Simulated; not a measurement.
# As (R-3m, 2 atoms in the cell): energy less the reference against strain, fitted and tested on a withheld row

The database entry behind the starting cell differs from later determinations by our own check (old inner coordinate), so it need not match the best structure at ambient conditions.

System: As (R-3m, 2 atoms in the cell), 2 As in the cell. From the study “As (R-3m, 2 atoms in the cell): modes against uniaxial strain along c”.

Method: DFT PBEsol, scalar-relativistic, plane waves, PAW; PAW set soft_1. Settings shared by all rows: cutoff 420 eV, 15×15×15 k-mesh. The PAW files were made for PBE; the program adapts parts of them to the functional of the run, but their partial waves stay those of PBE, an approximation that was not tested in this session. Only the zone centre was solved, so an instability at another wavevector cannot show here.

Stress is positive in compression; energies are extrapolated to zero smearing, and E0 is that at rest; the edges not held and the atoms are relaxed in each cell; all runs use 15×15×15 k points and Methfessel-Paxton smearing of 0.2 eV.

The table, with one value held back:

| strain (%) | energy less the reference (meV/atom) |
| --- | --- |
| -4 | 6.140 |
| -3 | 3.338 |
| -2 | 1.434 |
| -1 | 0.348 |
| 0 | 0.000 |
| 1 | 0.319 |
| 2 | 1.225 |
| 3 | 2.631 |
| 4 | ? |

Choose a law, fit it, and give the withheld energy less the reference (strain = 4 %).

**Law.** Counted from rest, the energy starts with the square of the strain, and a cubic term holds the first anharmonic part. In symbols, E = c2 x² + c3 x³, x in %, with energy less the reference in meV/atom.

**Fit.** Least squares on 7 rows gives c2 = 0.33166 and c3 = -0.013043.

| strain (%) | computed | fit | computed − fit |
| --- | --- | --- | --- |
| -4 | 6.140 | 6.1413 | -0.0013 |
| -3 | 3.338 | 3.3371 | 0.0009 |
| -2 | 1.434 | 1.4310 | 0.0030 |
| -1 | 0.348 | 0.3447 | 0.0033 |
| 1 | 0.319 | 0.3186 | 0.0004 |
| 2 | 1.225 | 1.2223 | 0.0027 |
| 3 | 2.631 | 2.6328 | -0.0018 |

The cubic term is negative, so stretching costs less than compression of the same size.

**Prediction.** At strain = 4 % the law predicts 4.4718 meV/atom. The computed value is 4.449 meV/atom, 0.0228 below the prediction. The row lies beyond the fitted rows, so this is an extrapolation. The miss is 10 times the rms residual of the fit, 0.0022.

Wall times in the study that this comes from, which may hold more runs than are used here (PBEsol, As, 2 atoms, k-mesh 15×15×15, cutoff 420 eV), all on 4 threads of Intel Xeon at 2.50GHz (Skylake/Cascade Lake), shared host:

| run | runs | wall time |
| --- | --- | --- |
| cell relaxation | 10 | 24 s to 1.9 min each |
| DFPT phonons | 9 | 1.9 to 2.3 min each |

[Hosts, paths, dates, database ids (printed as entryN), source tags and the programs' standing remarks are cut or masked in the printed files.]
